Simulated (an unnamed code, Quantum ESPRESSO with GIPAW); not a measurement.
# From a field gradient to a quadrupolar line: 17O in CO2

A plane-wave PAW calculation (LDA, the unnamed code) gives this electric field gradient, in 10²¹ V/m² and Cartesian axes, at one O site of CO2 (atom 1; bound to C; site symmetry m2m):

```
      1.2913       -4.8523        0.0000
     -4.8523        1.2913        0.0000
      0.0000        0.0000       -2.5826
```

17O has spin 5/2, Q = -0.02558 barn and |γ|/2π = 5.7742 MHz/T. The cell is the P4_2/mnm form of a database entry, static and at 0 K. 

**Task.** Find C_Q, η_Q and ν_Q, and the shift and width of the central transition under fast MAS at 11.7 T and 16.4 T.

1. The tensor is symmetric and traceless. Its eigenvalues, ordered by size, are V_xx = -2.5826, V_yy = -3.5610 and V_zz = 6.1436.

2. η_Q = (V_xx − V_yy)/V_zz = 0.159.

3. C_Q = eQV_zz/h. One unit of 10²¹ V/m² with one barn gives 24.18 MHz, so C_Q = 24.18 × −0.02558 × 6.1436 = -3.800 MHz. A spectrum shows its size, not its sign.

4. ν_Q = 3C_Q/[2I(2I−1)] = 0.570 MHz in size, and P_Q = |C_Q|√(1 + η²/3) = 3.816 MHz.

5. The resonances lie at ν0 = 67.56 and 94.70 MHz, so ν_Q/ν0 is 0.008 at most and second order holds. The centre of gravity moves by δ_Q = −(3/40)(P_Q/ν0)² F × 10⁶ ppm, with F = [I(I+1) − 3/4]/[I²(2I−1)²] = 0.08: -19.1 ppm at 11.7 T and -9.74 ppm at 16.4 T.

6. Summing the second-order term over orientations gives a full width of 42.9 ppm (2.9 kHz) and 21.8 ppm (2.1 kHz). In ppm both fall as 1/B²: (11.7/16.4)² = 0.509. The spinning rate must pass the static width for this shape to show cleanly.

Run time: 1.2 s on 2 threads of Arm Neoverse V2, shared host (unnamed code, SCF and fields at the nuclei, LDA, CO2, 6 atoms, k-mesh 5×5×4, cutoff 420 eV).

[Banner, clock, file and message-heading lines were taken out of the pw.x and gipaw.x logs.]

[Logs are printed without paths, hosts, clocks, repeated set-up lines and the standing remarks that a program may print on its own settings, such as how far it seeks lower states.]

[Hosts, paths, dates, database ids (printed as entryN), source tags and the programs' standing remarks are cut or masked in the printed files.]

[This study's Quantum ESPRESSO runs used a patched development version (8.0dev).]
